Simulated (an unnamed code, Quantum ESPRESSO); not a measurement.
# Quantum ESPRESSO and the unnamed code on the carriers of ZnCdS2, part 2 of 5

Aim: do two plane-wave programs agree on the gap, masses and deformation potentials of ZnCdS2?

Quantum ESPRESSO 7.5 and the unnamed code; DFT LDA, scalar-relativistic, plane waves, GBRV ultrasoft pseudopotentials (the session's first sound run).

So far, gap on the ground-state mesh (eV): step 2 (ground state, Quantum ESPRESSO) 1.27.

## (3) Bands over the whole zone, Quantum ESPRESSO

A mesh of 18×18×8 points at fixed density shows where the extrema lie and feeds the interpolation.

File nscf.in:

```
&control
  verbosity = 'high'
   calculation = 'nscf'
   prefix = 'x'
   outdir = './tmp'
   pseudo_dir = './pseudo'
/
&system
  nbnd = 32
   ibrav = 0
   nat = 4
   ntyp = 3
   ecutwfc = 45.0
   ecutrho = 270.0
   occupations = 'fixed'
/
&electrons
  diago_full_acc = .true.
  diago_thr_init = 1.0d-9
   conv_thr = 1.0d-12
   mixing_beta = 0.7
   electron_maxstep = 100
/
ATOMIC_SPECIES
 Zn     65.3800  Zn.upf
 Cd    112.4140  Cd.upf
 S      32.0600  S.upf
CELL_PARAMETERS angstrom
     3.884714198    0.000000000    0.000000000
    -1.942357099    3.364261182    0.000000000
     0.000000000    0.000000000    6.461391916
ATOMIC_POSITIONS crystal
 Zn     0.000000000   0.000000000   0.998975194
 Cd     0.333333333   0.666666667   0.508112944
 S      0.333333333   0.666666667   0.891995653
 S      0.000000000   0.000000000   0.352916208
K_POINTS automatic
 18 18 8 0 0 0
```

The run is started by

```
OMP_NUM_THREADS=1 mpirun -n 4 pw.x -nk 4 -in nscf.in > nscf.out
```

What it wrote:

```text
[banner, memory and clock lines left out]
Program PWSCF v.7.5

     Atomic positions and unit cell read from directory:
     ./tmp/x.save/

     Message from routine setup:
     using ibrav=0 with symmetry is DISCOURAGED, use correct ibrav instead

     G-vector sticks info

     bravais-lattice index     =            0
     lattice parameter (alat)  =       7.3410  a.u.
     unit-cell volume          =     569.8643 (a.u.)^3
     number of atoms/cell      =            4
     number of atomic types    =            3
     number of electrons       =        44.00
     number of Kohn-Sham states=           32
     kinetic-energy cutoff     =      45.0000  Ry
     charge density cutoff     =     270.0000  Ry
     Exchange-correlation=  SLA  PZ   NOGX NOGC
                           (   1   1   0   0   0   0   0)

     celldm(1)=   7.341046  celldm(2)=   0.000000  celldm(3)=   0.000000
     celldm(4)=   0.000000  celldm(5)=   0.000000  celldm(6)=   0.000000

     crystal axes: (cart. coord. in units of alat)
               a(1) = (   1.000000   0.000000   0.000000 )
               a(2) = (  -0.500000   0.866025   0.000000 )
               a(3) = (   0.000000   0.000000   1.663286 )

     reciprocal axes: (cart. coord. in units 2 pi/alat)
               b(1) = (  1.000000  0.577350 -0.000000 )
               b(2) = (  0.000000  1.154701  0.000000 )
               b(3) = (  0.000000 -0.000000  0.601219 )

     PseudoPot. # 1 for Zn read from file:
     ./pseudo/Zn.upf
     Pseudo is Ultrasoft, Zval = 20.0
     Using radial grid of  943 points,  6 beta functions with:
                l(1) =   0
                l(2) =   0
                l(3) =   1
                l(4) =   1
                l(5) =   2
                l(6) =   2
     Q(r) pseudized with  8 coefficients,  rinner =    1.100   1.100   1.100
                                                       1.100   1.100

     PseudoPot. # 2 for Cd read from file:
     ./pseudo/Cd.upf
     Pseudo is Ultrasoft + core correction, Zval = 12.0
     Using radial grid of  889 points,  6 beta functions with:
                l(1) =   0
                l(2) =   0
                l(3) =   1
                l(4) =   1
                l(5) =   2
                l(6) =   2
     Q(r) pseudized with  6 coefficients,  rinner =    1.000   1.000   1.000
                                                       1.000   1.000

     PseudoPot. # 3 for S  read from file:
     ./pseudo/S.upf
     Pseudo is Ultrasoft + core correction, Zval =  6.0
     Using radial grid of  907 points,  6 beta functions with:
                l(1) =   0
                l(2) =   0
                l(3) =   1
                l(4) =   1
                l(5) =   2
                l(6) =   2
     Q(r) pseudized with  8 coefficients,  rinner =    1.300   1.300   1.300
                                                       1.300   1.300

     atomic species   valence    mass     pseudopotential
     Zn               20.00    65.38000     Zn( 1.00)
     Cd               12.00   112.41400     Cd( 1.00)
     S                 6.00    32.06000     S ( 1.00)

      6 Sym. Ops. (no inversion) found

   Cartesian axes

     site n.     atom                  positions (alat units)
         1        Zn     tau(   1) = (   0.0000000   0.0000000   1.6615818  )
         2        Cd     tau(   2) = (  -0.0000000   0.5773503   0.8451373  )
         3        S      tau(   3) = (  -0.0000000   0.5773503   1.4836442  )
         4        S      tau(   4) = (   0.0000000   0.0000000   0.5870007  )

   Crystallographic axes

     site n.     atom                  positions (cryst. coord.)
         1        Zn     tau(   1) = (  0.0000000  0.0000000  0.9989752  )
         2        Cd     tau(   2) = (  0.3333333  0.6666667  0.5081129  )
         3        S      tau(   3) = (  0.3333333  0.6666667  0.8919957  )
         4        S      tau(   4) = (  0.0000000  0.0000000  0.3529162  )

     number of k points=   266
                       cart. coord. in units 2pi/alat
        k(    1) = (   0.0000000   0.0000000   0.0000000), wk =   0.0007716
        k(    2) = (   0.0000000   0.0000000   0.0751524), wk =   0.0015432
        k(    3) = (   0.0000000   0.0000000   0.1503049), wk =   0.0015432
        k(    4) = (   0.0000000   0.0000000   0.2254573), wk =   0.0015432
        k(    5) = (   0.0000000   0.0000000  -0.3006097), wk =   0.0007716
        k(    6) = (   0.0000000   0.0641500   0.0000000), wk =   0.0046296
        [...]

                       cryst. coord.
        k(    1) = (   0.0000000   0.0000000   0.0000000), wk =   0.0007716
        k(    2) = (   0.0000000   0.0000000   0.1250000), wk =   0.0015432
        k(    3) = (   0.0000000   0.0000000   0.2500000), wk =   0.0015432
        k(    4) = (   0.0000000   0.0000000   0.3750000), wk =   0.0015432
        k(    5) = (   0.0000000   0.0000000  -0.5000000), wk =   0.0007716
        k(    6) = (   0.0000000   0.0555556   0.0000000), wk =   0.0046296
        [...]

     Dense  grid:    42645 G-vectors     FFT dimensions: (  40,  40,  64)

     Smooth grid:    23297 G-vectors     FFT dimensions: (  32,  32,  54)

     The potential is recalculated from file :
     ./tmp/x.save/charge-density

     negative rho (up, down):  2.003E-02 0.000E+00
     Starting wfcs are   30 randomized atomic wfcs +    2 random wfcs

     Band Structure Calculation
     Davidson diagonalization with overlap

     Computing kpt #:     1  of    67 on this pool

     Computing kpt #:     2  of    67 on this pool

     Computing kpt #:     3  of    67 on this pool

     Computing kpt #:     4  of    67 on this pool

     Computing kpt #:     5  of    67 on this pool

     Computing kpt #:     6  of    67 on this pool

     Computing kpt #:     7  of    67 on this pool

     Computing kpt #:     8  of    67 on this pool

     Computing kpt #:     9  of    67 on this pool

     Computing kpt #:    10  of    67 on this pool

     Computing kpt #:    11  of    67 on this pool

     Computing kpt #:    12  of    67 on this pool

     Computing kpt #:    13  of    67 on this pool

     Computing kpt #:    14  of    67 on this pool

     Computing kpt #:    15  of    67 on this pool

     Computing kpt #:    16  of    67 on this pool

[...]
c_bands:  1 eigenvalues not converged

[...]
Computing kpt #:    60  of    67 on this pool

     Computing kpt #:    61  of    67 on this pool

     Computing kpt #:    62  of    67 on this pool

     Computing kpt #:    63  of    67 on this pool

     Computing kpt #:    64  of    67 on this pool

     Computing kpt #:    65  of    67 on this pool

     Computing kpt #:    66  of    67 on this pool

     Computing kpt #:    67  of    67 on this pool

     ethr =  1.00E-09,  avg # of iterations = 51.5

     End of band structure calculation

          k = 0.0000 0.0000 0.0000 (  2925 PWs)   bands (ev):

  -117.7348 -72.3689 -72.3671 -72.3671  -6.5313  -5.6954  -1.2920  -1.2920
    -1.0764  -0.8201  -0.8201   0.0075   0.0075   0.4040   0.4095   0.4095
     1.2184   5.5806   5.5806   6.3945   6.6996   6.6996   7.9660   9.5208
    12.6885  12.6885  12.7967  14.3426  14.3426  15.0551  16.4892  16.4892

          k = 0.0000 0.0000 0.0752 (  2900 PWs)   bands (ev):

  -117.7348 -72.3688 -72.3671 -72.3671  -6.5081  -5.7235  -1.2921  -1.2921
    -1.1071  -0.8208  -0.8208   0.0081   0.0081   0.2805   0.4094   0.4094
     1.4917   5.6069   5.6069   6.0112   6.6663   6.6663   8.3030   9.5499
    12.6531  12.7067  12.7067  14.2490  14.2490  14.8937  16.6298  16.6298

          k = 0.0000 0.0000 0.1503 (  2900 PWs)   bands (ev):

  -117.7348 -72.3688 -72.3671 -72.3671  -6.4439  -5.7996  -1.2924  -1.2924
    -1.1787  -0.8224  -0.8224   0.0093   0.0093   0.1174   0.4092   0.4092
     2.0765   5.2671   5.6780   5.6780   6.5786   6.5786   8.8604   9.6561
    12.3406  12.7603  12.7603  14.0323  14.0323  14.4888  17.0192  17.0192

          k = 0.0000 0.0000 0.2255 (  2894 PWs)   bands (ev):

  -117.7348 -72.3688 -72.3671 -72.3671  -6.3594  -5.8961  -1.2927  -1.2927
    -1.2463  -0.8241  -0.8241   0.0106   0.0106   0.0226   0.4089   0.4089
     2.8008   4.4401   5.7657   5.7657   6.4743   6.4743   9.2188   9.8791
    12.0628  12.8344  12.8344  13.8147  13.8147  14.0542  17.5873  17.5873

     [... levels at further points cut ...]
          k =-0.2778-0.5453 0.2255 (  2927 PWs)   bands (ev):

  -117.7348 -72.3688 -72.3673 -72.3672  -5.5866  -5.5323  -1.1916  -0.9822
    -0.9254  -0.8225  -0.4815   0.1511   0.2657   0.3630   0.4133   0.6784
     1.6324   2.2349   3.2507   4.1636   4.8924   5.1531  10.7182  11.1351
    11.8335  12.7522  13.3751  14.0610  15.2290  16.0897  16.6872  17.3993

     highest occupied, lowest unoccupied level (ev):     6.6996    7.9660

     XML data file, pseudopotentials, collected wavefunctions
```

Numbers from this step:

| Item | Value |
| --- | --- |
| gap on the band mesh | 1.266 eV |

[end of part 2 of 5]

[Launcher and loader lines and one remark on files are left out of these logs.]

[Logs are printed without paths, hosts, clocks, repeated set-up lines and the standing remarks that a program may print on its own settings, such as how far it seeks lower states.]

[Hosts, paths, dates, database ids (printed as entryN), source tags and the programs' standing remarks are cut or masked in the printed files.]
